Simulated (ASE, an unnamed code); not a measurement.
## Cs2ThCl6 (P-3m1) (72 atoms): cheaper and dearer calculations compared

Aim: see how far forces, energy, pressure and gap of Cs2ThCl6 (P-3m1) (72 atoms) move when the settings change, and what each change costs. A setting counts as converged where the r.m.s. difference of forces stays under 1 % of the r.m.s. force.

Method: Kohn-Sham DFT, PBE, norm-conserving pseudopotentials, plane waves, in the unnamed code.

## 1. Set-up

The cell holds 72 atoms: 16 Cs, 8 Th and 48 Cl. Its edges and angles: a = 15.228 Å, b = 15.228 Å, c = 12.076 Å, α = 90.0°, β = 90.0°, γ = 120.0°. It derives from Cs2ThCl6 (P-3m1), repeated 2×2×2. Cs2ThCl6, space group P-3m1, structure from the Crystallography Open Database, 2 x 2 x 2 conventional cells; every coordinate displaced by a Gaussian of 0.01 Å.

Limits known from the start: The Brillouin zone is sampled at Γ only, in a cell whose shortest periodic width is 12 Å. Spin–orbit coupling is left out, which matters for the levels of the heavy elements.

## 2. Plane-wave single point

The first run fixes the reference, at a cutoff of 950 eV.

The input, input.yaml:

```yaml
crystal:
  lattice:
    - [15.228, 0.0, 0.0]
    - [-7.614, 13.18783, 0.0]
    - [0.0, 0.0, 12.076]
  atoms:
    - { symbol: Cs, position: [0.16636, 0.33325, 0.37538] }
    - { symbol: Cs, position: [0.33432, 0.16649, 0.12424] }
    - { symbol: Th, position: [0.00015, 0.99933, 9.0e-05] }
    - { symbol: Cl, position: [0.08988, 0.41134, 0.12871] }
    - { symbol: Cl, position: [0.08928, 0.17725, 0.12788] }
    - { symbol: Cl, position: [0.32299, 0.41175, 0.12847] }
    - { symbol: Cl, position: [0.41098, 0.08855, 0.37368] }
    - { symbol: Cl, position: [0.17884, 0.08965, 0.37181] }
    - { symbol: Cl, position: [0.41195, 0.32221, 0.37226] }
    - { symbol: Cs, position: [0.16696, 0.3332, 0.87566] }
    - { symbol: Cs, position: [0.33208, 0.16456, 0.62504] }
    - { symbol: Th, position: [0.0002, 0.0007, 0.49998] }
    - { symbol: Cl, position: [0.08934, 0.41173, 0.6279] }
    - { symbol: Cl, position: [0.08772, 0.17784, 0.62785] }
    - { symbol: Cl, position: [0.32322, 0.41176, 0.62893] }
    - { symbol: Cl, position: [0.41106, 0.08774, 0.87148] }
    - { symbol: Cl, position: [0.17821, 0.08884, 0.87171] }
    - { symbol: Cl, position: [0.41211, 0.32221, 0.87354] }
    - { symbol: Cs, position: [0.16733, 0.83345, 0.37462] }
    - { symbol: Cs, position: [0.33177, 0.66583, 0.12442] }
    - { symbol: Th, position: [0.99984, 0.50032, 0.00072] }
    - { symbol: Cl, position: [0.08851, 0.91108, 0.12819] }
    - { symbol: Cl, position: [0.09061, 0.67901, 0.12817] }
    - { symbol: Cl, position: [0.32412, 0.91255, 0.12801] }
    - { symbol: Cl, position: [0.41065, 0.58953, 0.37142] }
    - { symbol: Cl, position: [0.17749, 0.58791, 0.37165] }
    - { symbol: Cl, position: [0.41078, 0.82134, 0.37014] }
    - { symbol: Cs, position: [0.16593, 0.83266, 0.87541] }
    - { symbol: Cs, position: [0.33383, 0.66573, 0.6247] }
    - { symbol: Th, position: [0.99958, 0.50057, 0.50012] }
    - { symbol: Cl, position: [0.08894, 0.91137, 0.62799] }
    - { symbol: Cl, position: [0.08831, 0.67856, 0.62833] }
    - { symbol: Cl, position: [0.32168, 0.91109, 0.62816] }
    - { symbol: Cl, position: [0.41149, 0.58937, 0.87143] }
    - { symbol: Cl, position: [0.17848, 0.59069, 0.87047] }
    - { symbol: Cl, position: [0.41134, 0.82263, 0.87293] }
    - { symbol: Cs, position: [0.66685, 0.33345, 0.37601] }
    - { symbol: Cs, position: [0.83346, 0.16626, 0.12496] }
    - { symbol: Th, position: [0.50102, 2.0e-05, 0.9984] }
    - { symbol: Cl, position: [0.58955, 0.41152, 0.12849] }
    - { symbol: Cl, position: [0.58935, 0.17824, 0.12827] }
    - { symbol: Cl, position: [0.82261, 0.41076, 0.12804] }
    - { symbol: Cl, position: [0.91035, 0.089, 0.37019] }
    - { symbol: Cl, position: [0.67903, 0.08949, 0.37301] }
    - { symbol: Cl, position: [0.9114, 0.32265, 0.37186] }
    - { symbol: Cs, position: [0.66726, 0.33339, 0.87402] }
    - { symbol: Cs, position: [0.83297, 0.16672, 0.6246] }
    - { symbol: Th, position: [0.49956, 0.00022, 0.49973] }
    - { symbol: Cl, position: [0.5886, 0.4099, 0.62872] }
    - { symbol: Cl, position: [0.58825, 0.17717, 0.6264] }
    - { symbol: Cl, position: [0.82203, 0.41049, 0.62897] }
    - { symbol: Cl, position: [0.91077, 0.08867, 0.87243] }
    - { symbol: Cl, position: [0.67926, 0.0903, 0.87233] }
    - { symbol: Cl, position: [0.9111, 0.32219, 0.87238] }
    - { symbol: Cs, position: [0.66699, 0.83304, 0.37495] }
    - { symbol: Cs, position: [0.83364, 0.66642, 0.12471] }
    - { symbol: Th, position: [0.49963, 0.49996, 0.00029] }
    - { symbol: Cl, position: [0.58777, 0.91078, 0.12883] }
    - { symbol: Cl, position: [0.58991, 0.67845, 0.12862] }
    - { symbol: Cl, position: [0.82087, 0.91086, 0.12891] }
    - { symbol: Cl, position: [0.91141, 0.58886, 0.37179] }
    - { symbol: Cl, position: [0.67717, 0.58917, 0.37352] }
    - { symbol: Cl, position: [0.91004, 0.82137, 0.37343] }
    - { symbol: Cs, position: [0.66646, 0.83341, 0.87492] }
    - { symbol: Cs, position: [0.83268, 0.66694, 0.62545] }
    - { symbol: Th, position: [0.50061, 0.49984, 0.50073] }
    - { symbol: Cl, position: [0.58911, 0.91128, 0.62709] }
    - { symbol: Cl, position: [0.58947, 0.67743, 0.62875] }
    - { symbol: Cl, position: [0.82272, 0.91223, 0.62783] }
    - { symbol: Cl, position: [0.91085, 0.58733, 0.87246] }
    - { symbol: Cl, position: [0.67798, 0.58895, 0.87315] }
    - { symbol: Cl, position: [0.91039, 0.82174, 0.87106] }
kpoints:
  mp_grid: { grid: [1, 1, 1] }
hamiltonian:
  xc: pbe
  pseudopotentials: { kind: nc, accuracy: standard }
scf:
  occupations: { method: fixed }
output:
  forces: true
  stress: true
  populations: true
  dos:
    method: { smearing: { sigma: 0.1 } }
    de: 0.1
    projected: { site_lists: { Cl: [Cl], Cs: [Cs], Th: [Th] } }
  eigenvalues: true
  write_density: true
  write_potential: true
  volumetric_format: npy
```

Run with:

```sh
$ dft run input.yaml --threads 4 --pin off --max-ram 15872MiB --backend cpu --events-out ev --progress --plain --runs-dir out
```

Numbers of over 12 decimals in the logs are rounded to 6 here.

The log of the run:

```text
Th: projections on atomic orbitals take those of the free atom [Xe 4f14] 5d10 5f0 6s2 6p6 6d2 7s2, of charge +0.00 (hamiltonian.pseudopotentials.projection_atoms)
Engine: dft, x86_64-unknown-linux-gnu
Pseudopotentials: kind: nc
Pseudopotential: Cs, nc, valence charge 9, recommended cutoff 680.284656 eV (normal), Cs.nc.paw (PseudoDojo's, or run here from an input of PseudoDojo's; its table is named by hamiltonian.pseudopotentials.accuracy)
Pseudopotential: Th, nc, valence charge 22, recommended cutoff 950 eV (normal), Th.nc.paw
Pseudopotential: Cl, nc, valence charge 7, recommended cutoff 789.130201 eV (normal), Cl.nc.paw (PseudoDojo's, or run here from an input of PseudoDojo's; its table is named by hamiltonian.pseudopotentials.accuracy)
[... 5 lines on functional and potentials left out ...]
Crystal: 72 atoms, lattice volume = 2425.154 Å³
Basis set: ecut = 950 eV, 161233 PW (Γ), exchange–correlation on 320×320×250 points (8 copies of the dense FFT grid, shifted against one another)
Bands: 400, of which v1, the nominal top of the filled ones, is band 328 counted from 1 (327 counted from 0)
Symmetry: 1 space group operations
Space group: P1 (ITA 1), of the structure as read, at distance tolerance 1.3e-4 Å
k-points: 1
[... 3 lines on functional and potentials left out ...]
Initial density: superposition of atomic densities (chi_scale 0.1, normalization cell, long waves kept (reshape's long-wave potential 0.01 eV rms))
Initial wavefunctions: pseudopotential atomic-orbital guess
Functional: x = pbe(κ = 0.804, μ = 0.219515), c = pbe(β = 0.066725)
SCF iter   1: F=—  HF=-69663.815443 eV  |F-HF|=—  |Δ(HF+E_count)|=         —  Δρ=3.17e-1  dr2=6.33e3  ethr=3.10e-3  ⟨swp⟩=6.0  Hψ=1699  notcnv=0  defer=48
preconditioner: auto → Resta (q_TF=auto, 2.194 Å⁻¹)  ε∞=9.3  [insulator: Δε(μ)=0.006 eV  Ē_g=5.743 eV  n_scr=440 (ndim 8)  ℏωp=16.5 eV  f_vac=0.000  ε∞_Penn≈9.3]
SCF iter   2: F=—  HF=-69908.360450 eV  |F-HF|=—  |Δ(HF+E_count)|=    2.45e2  Δρ=1.40e-1  dr2=8.46e2  ethr=3.10e-3  ⟨swp⟩=7.0  Hψ=1184  notcnv=0  defer=68
SCF iter   3: F=—  HF=-69689.395972 eV  |F-HF|=—  |Δ(HF+E_count)|=    2.19e2  Δρ=8.74e-2  dr2=3.93e2  ethr=3.10e-3  ⟨swp⟩=4.0  Hψ=1112  notcnv=0  defer=68
SCF iter   4: F=—  HF=-69559.192357 eV  |F-HF|=—  |Δ(HF+E_count)|=    1.30e2  Δρ=4.19e-2  dr2=1.18e2  ethr=3.10e-3  ⟨swp⟩=7.0  Hψ=1480  notcnv=0  defer=71
SCF iter   5: F=—  HF=-69519.534614 eV  |F-HF|=—  |Δ(HF+E_count)|=    3.97e1  Δρ=1.90e-2  dr2=2.31e1  ethr=3.10e-3  ⟨swp⟩=3.0  Hψ=756  notcnv=0  defer=72
SCF iter   6: F=—  HF=-69513.287791 eV  |F-HF|=—  |Δ(HF+E_count)|=    6.25e0  Δρ=8.75e-3  dr2=4.20e0  ethr=3.10e-3  ⟨swp⟩=5.0  Hψ=958  notcnv=0  defer=42
SCF iter   7: F=—  HF=-69512.013790 eV  |F-HF|=—  |Δ(HF+E_count)|=    1.27e0  Δρ=1.61e-3  dr2=2.38e-1  ethr=6.41e-4  ⟨swp⟩=4.0  Hψ=930  notcnv=0  defer=57
SCF iter   8: F=—  HF=-69512.046241 eV  |F-HF|=—  |Δ(HF+E_count)|=   3.25e-2  Δρ=2.39e-3  dr2=2.34e-1  ethr=3.64e-5  ⟨swp⟩=5.0  Hψ=819  notcnv=0  defer=72
SCF iter   9: F=—  HF=-69511.986742 eV  |F-HF|=—  |Δ(HF+E_count)|=   5.95e-2  Δρ=8.23e-4  dr2=2.47e-2  ethr=3.56e-5  ⟨swp⟩=7.0  Hψ=1048  notcnv=0  defer=72
SCF iter  10: F=—  HF=-69511.979590 eV  |F-HF|=—  |Δ(HF+E_count)|=   7.15e-3  Δρ=8.08e-5  dr2=2.99e-4  ethr=3.76e-6  ⟨swp⟩=4.0  Hψ=792  notcnv=0  defer=70
SCF iter  11: F=—  HF=-69511.979748 eV  |F-HF|=—  |Δ(HF+E_count)|=   1.58e-4  Δρ=4.06e-5  dr2=1.00e-4  ethr=4.56e-8  ⟨swp⟩=4.0  Hψ=688  notcnv=0  defer=70
SCF iter  12: F=—  HF=-69511.979798 eV  |F-HF|=—  |Δ(HF+E_count)|=   4.98e-5  Δρ=1.41e-5  dr2=1.72e-5  ethr=1.53e-8  ⟨swp⟩=2.0  Hψ=635  notcnv=0  defer=70
SCF iter  13: F=—  HF=-69511.979372 eV  |F-HF|=—  |Δ(HF+E_count)|=   4.26e-4  Δρ=7.46e-6  dr2=4.56e-6  ethr=2.62e-9  ⟨swp⟩=3.0  Hψ=691  notcnv=0  defer=69
SCF iter  14: F=—  HF=-69511.979371 eV  |F-HF|=—  |Δ(HF+E_count)|=   7.54e-7  Δρ=1.97e-6  dr2=4.02e-7  ethr=6.95e-10  ⟨swp⟩=2.0  Hψ=641  notcnv=0  defer=69
SCF iter  15: F=-69511.979371 eV  HF=-69511.979371 eV  |F-HF|=4.15e-8  |Δ(HF+E_count)|=   4.87e-8  Δρ=7.34e-7  dr2=5.65e-8  ethr=1.52e-11  ⟨swp⟩=28.0  Hψ=5769  notcnv=0
SCF 1 converged in 15 iterations: F = -69511.979371 eV  dr2 = 5.65e-8
SCF converged after 15 iterations
Free energy (F): -69511.979371 eV
Harris-Foulkes:  -69511.979371 eV  (|F-HF|=4.15e-8)
Internal energy: -69511.979371 eV  (E = F + TS)
E sigma→0 (E₀):  -69511.979371 eV
Fermi energy:    2.789193 eV
--- Per-component energies (eV) ---
  E_band       = -8777.147414
  E_kinetic    = 22874.426635
  E_local      = -59608.908305  (includes V_loc(G=0)·N_el)
  E_nonlocal   = 1238.564608
  E_hartree    = 18990.537258
  E_xc         = -12783.310346
  E_vxc        = -11262.310750  (∫ρ·V_xc dr)
  E_ewald      = -40223.289221
  E_smearing   = -0.000000  (= −TS)
  E_closure    = -0.000000  (closes the sum)
  Σ components = -69511.979371   (vs F -69511.979371, Δ=0.00e0)
--- Forces (eV/Å), atoms counted from 1 ---
  atom   1  Cs     0.00210150     0.01409193    -0.04577996
  atom   2  Cs     0.00737987     0.00184880     0.05663171
  atom   3  Th    -0.12705238     0.04205529     0.00420965
  atom   4  Cl    -0.88745627     0.50512091    -0.71532887
  atom   5  Cl     0.00475263    -0.99097557    -0.68781849
  atom   6  Cl     0.82637763     0.46618812    -0.66950978
  atom   7  Cl     0.80082505    -0.46094576     0.60873951
  atom   8  Cl    -0.88597703    -0.51114976     0.69466912
  atom   9  Cl    -0.00398912     0.98611452     0.68442582
  atom  10  Cs    -0.01527941     0.00602456    -0.04984948
  atom  11  Cs     0.00060681     0.02655791     0.04898631
  atom  12  Th    -0.02981313    -0.03248935    -0.06177134
  atom  13  Cl    -0.86773940     0.49291983    -0.67705427
  atom  14  Cl     0.02076148    -0.96665269    -0.66874166
[...]
atom  71  Cl    -0.84020222    -0.48993283     0.64995876
  atom  72  Cl     0.02009611     0.99200693     0.70469912
  max |Σ_I F_I| component: 1.49e-5 eV/Å
--- Stress (GPa, compression-positive) ---
       -1.690708      -0.003761       0.001693
       -0.003761      -1.697089       0.001806
        0.001693       0.001806      -1.739658
  P = ⅓ Tr σ = -1.7092 GPa (-17.092 kbar)
--- Band table (eV) ---
  k-point 0: bands = ["-79.7237", "-79.7224", "-79.7222", "-79.7205", [... 384 levels ...], "7.5345", "7.5362", "7.5574", "7.5599", "7.5715", "7.5784", "7.5864", "7.6857", "7.7201", "7.7287", "7.7373", "7.7467"]
--- Löwdin populations: 72 sites ---
  site symbol       q [e]
     0     Cs      8.2317
     1     Cs      8.2314
     2     Th     21.0674
[...]
71     Cl      7.3788
  spilling = 0.002473 (of n_electrons = 656.000000)
```

Run time: 91 s. Hardware: 4 threads of AMD EPYC 9R45, shared host; peak memory 8.2 GiB; 5.5 min of CPU time.

Numbers from this run:

| Property | Result |
| --- | --- |
| free energy | -69511.9794 eV |
| free energy per atom | -965.4442 eV/atom |
| SCF cycles | 15 |
| pressure | -1.709 GPa |
| r.m.s. force component | 0.5675 eV/Å |
| longest force | 1.317 eV/Å |
| Fermi energy | 2.789 eV |
| gap (highest filled to lowest empty level) | 3.822 eV |
| spilling of the projection | 0.002473 |

The r.m.s. force component of 0.57 eV/Å and the pressure of -1.7 GPa set the scale for the differences below.

## 3. Cutoff 570 eV

A lower cutoff means fewer plane waves; the question is what that does to the forces. It goes from 950 to 570 eV.

input.yaml, the sections that differ from step 2:

```yaml
output:
  forces: true
  stress: true
  eigenvalues: true
basis:
  ecutwfc: "570 eV"
# crystal, kpoints, hamiltonian, scf: as in step 2
```

The log of the run:

```text
Warning: basis.ecutwfc = 570 eV is below the records' recommended 950 eV, and the density's cutoff is lower with it unless basis.ecutrho_ratio is high enough to keep the records' density cutoff: compare with a run at a higher cutoff
[...]
Crystal: 72 atoms, lattice volume = 2425.154 Å³
Basis set: ecut = 570 eV, 75053 PW (Γ), exchange–correlation on 240×240×192 points (8 copies of the dense FFT grid, shifted against one another)
Bands: 400, of which v1, the nominal top of the filled ones, is band 328 counted from 1 (327 counted from 0)
Symmetry: 1 space group operations
[...]
k-points: 1
[...]
SCF iter   1: F=—  HF=-69586.862265 eV  |F-HF|=—  |Δ(HF+E_count)|=         —  Δρ=1.96e-1  dr2=2.48e3  ethr=3.10e-3  ⟨swp⟩=6.0  Hψ=1537  notcnv=0  defer=53
[...]
SCF iter   3: F=—  HF=-69555.057821 eV  |F-HF|=—  |Δ(HF+E_count)|=    7.13e1  Δρ=4.72e-2  dr2=1.32e2  ethr=3.10e-3  ⟨swp⟩=5.0  Hψ=1189  notcnv=0  defer=51
automatic band count: iteration 3 solves 380 bands in place of 400: the levels show a gap, and the empty bands left out lie too high to hold charge; the band table lists the bands solved (type scf.n_extra_bands for more)
SCF iter   4: F=—  HF=-69510.763546 eV  |F-HF|=—  |Δ(HF+E_count)|=    4.43e1  Δρ=1.73e-2  dr2=2.17e1  ethr=3.10e-3  ⟨swp⟩=6.0  Hψ=868  notcnv=0  defer=50
SCF iter   5: F=—  HF=-69503.782214 eV  |F-HF|=—  |Δ(HF+E_count)|=    6.98e0  Δρ=3.58e-3  dr2=4.83e-1  ethr=3.10e-3  ⟨swp⟩=7.0  Hψ=969  notcnv=0  defer=41
[...]
SCF iter  13: F=—  HF=-69503.712255 eV  |F-HF|=—  |Δ(HF+E_count)|=   1.54e-7  Δρ=1.71e-6  dr2=1.91e-7  ethr=2.47e-10  ⟨swp⟩=6.0  Hψ=817  notcnv=0  defer=51
SCF iter  14: F=-69503.712255 eV  HF=-69503.712255 eV  |F-HF|=7.90e-9  |Δ(HF+E_count)|=   3.42e-8  Δρ=4.87e-7  dr2=1.99e-8  ethr=1.52e-11  ⟨swp⟩=37.0  Hψ=4615  notcnv=0
SCF 1 converged in 14 iterations: F = -69503.712255 eV  dr2 = 1.99e-8
SCF converged after 14 iterations
Free energy (F): -69503.712255 eV
[...]
Internal energy: -69503.712255 eV  (E = F + TS)
E sigma→0 (E₀):  -69503.712255 eV
Fermi energy:    2.804920 eV
[...]
Σ components = -69503.712255   (vs F -69503.712255, Δ=0.00e0)
--- Forces (eV/Å), atoms counted from 1 ---
  atom   1  Cs     0.00195580     0.01398235    -0.04563277
  atom   2  Cs     0.00759846     0.00181045     0.05667897
  atom   3  Th    -0.12365545     0.04201162     0.00491552
  atom   4  Cl    -0.89272216     0.50847795    -0.71875895
[...]
atom  72  Cl     0.02012970     0.99935623     0.70865557
  max |Σ_I F_I| component: 2.41e-5 eV/Å
--- Stress (GPa, compression-positive) ---
       -1.707469      -0.003861       0.001607
       -0.003861      -1.713817       0.001725
        0.001607       0.001725      -1.751532
  P = ⅓ Tr σ = -1.7243 GPa (-17.243 kbar)
--- Band table (eV) ---
[...]
```

Elapsed: 27 s, on 4 threads; peak memory 4 GiB.

The program notes that the cutoff lies under the one recommended for these potentials.

Forces differ from the reference by 4.0 meV/Å r.m.s., 0.71 % of their size, within a tolerance of 1 %; the energy by +115 meV/atom and the gap by +0.51 eV.

## 4. Cutoff 760 eV

A lower cutoff means fewer plane waves; the question is what that does to the forces. It goes from 950 to 760 eV.

Edit input.yaml of step 3 so:

```diff
@@ -19,2 +19,2 @@
 basis:
-  ecutwfc: "570 eV"
+  ecutwfc: "760 eV"
```

The log of the run:

```text
[...]
Crystal: 72 atoms, lattice volume = 2425.154 Å³
Basis set: ecut = 760 eV, 115579 PW (Γ), exchange–correlation on 288×288×240 points (8 copies of the dense FFT grid, shifted against one another)
Bands: 400, of which v1, the nominal top of the filled ones, is band 328 counted from 1 (327 counted from 0)
Symmetry: 1 space group operations
[...]
k-points: 1
[...]
SCF iter   1: F=—  HF=-69658.620630 eV  |F-HF|=—  |Δ(HF+E_count)|=         —  Δρ=3.10e-1  dr2=6.06e3  ethr=3.10e-3  ⟨swp⟩=6.0  Hψ=1598  notcnv=0  defer=52
[...]
SCF iter   5: F=—  HF=-69517.100220 eV  |F-HF|=—  |Δ(HF+E_count)|=    3.99e1  Δρ=1.71e-2  dr2=1.83e1  ethr=3.10e-3  ⟨swp⟩=7.0  Hψ=1305  notcnv=0  defer=44
[...]
SCF iter  15: F=—  HF=-69511.849129 eV  |F-HF|=—  |Δ(HF+E_count)|=   4.20e-8  Δρ=1.61e-6  dr2=2.38e-7  ethr=1.91e-10  ⟨swp⟩=6.0  Hψ=813  notcnv=0  defer=52
SCF iter  16: F=-69511.849129 eV  HF=-69511.849129 eV  |F-HF|=4.52e-8  |Δ(HF+E_count)|=   1.30e-8  Δρ=8.42e-7  dr2=5.94e-8  ethr=1.52e-11  ⟨swp⟩=39.0  Hψ=5623  notcnv=0
SCF 1 converged in 16 iterations: F = -69511.849129 eV  dr2 = 5.94e-8
SCF converged after 16 iterations
Free energy (F): -69511.849129 eV
[...]
Internal energy: -69511.849129 eV  (E = F + TS)
E sigma→0 (E₀):  -69511.849129 eV
Fermi energy:    2.790062 eV
[...]
Σ components = -69511.849129   (vs F -69511.849129, Δ=0.00e0)
--- Forces (eV/Å), atoms counted from 1 ---
  atom   1  Cs     0.00208689     0.01411022    -0.04574994
  atom   2  Cs     0.00738922     0.00184482     0.05661915
  atom   3  Th    -0.12708297     0.04206861     0.00418697
  atom   4  Cl    -0.88875518     0.50587839    -0.71613607
[...]
atom  72  Cl     0.02012070     0.99352976     0.70552033
  max |Σ_I F_I| component: 1.72e-5 eV/Å
--- Stress (GPa, compression-positive) ---
       -1.694744      -0.003770       0.001701
       -0.003770      -1.701133       0.001812
        0.001701       0.001812      -1.743583
  P = ⅓ Tr σ = -1.7132 GPa (-17.132 kbar)
--- Band table (eV) ---
[...]
```

Wall time 55 s (4 threads); peak memory 6 GiB.

Forces differ from the reference by 0.79 meV/Å r.m.s., 0.14 % of their size, well within a tolerance of 1 %; the energy by +1.8 meV/atom and the gap by +0.034 eV.

(Part 1 of 3 ends here.)

[Logs are printed without paths, hosts, clocks, repeated set-up lines and the standing remarks that a program may print on its own settings, such as how far it seeks lower states.]

[Hosts, paths, dates, database ids (printed as entryN), source tags and the programs' standing remarks are cut or masked in the printed files.]
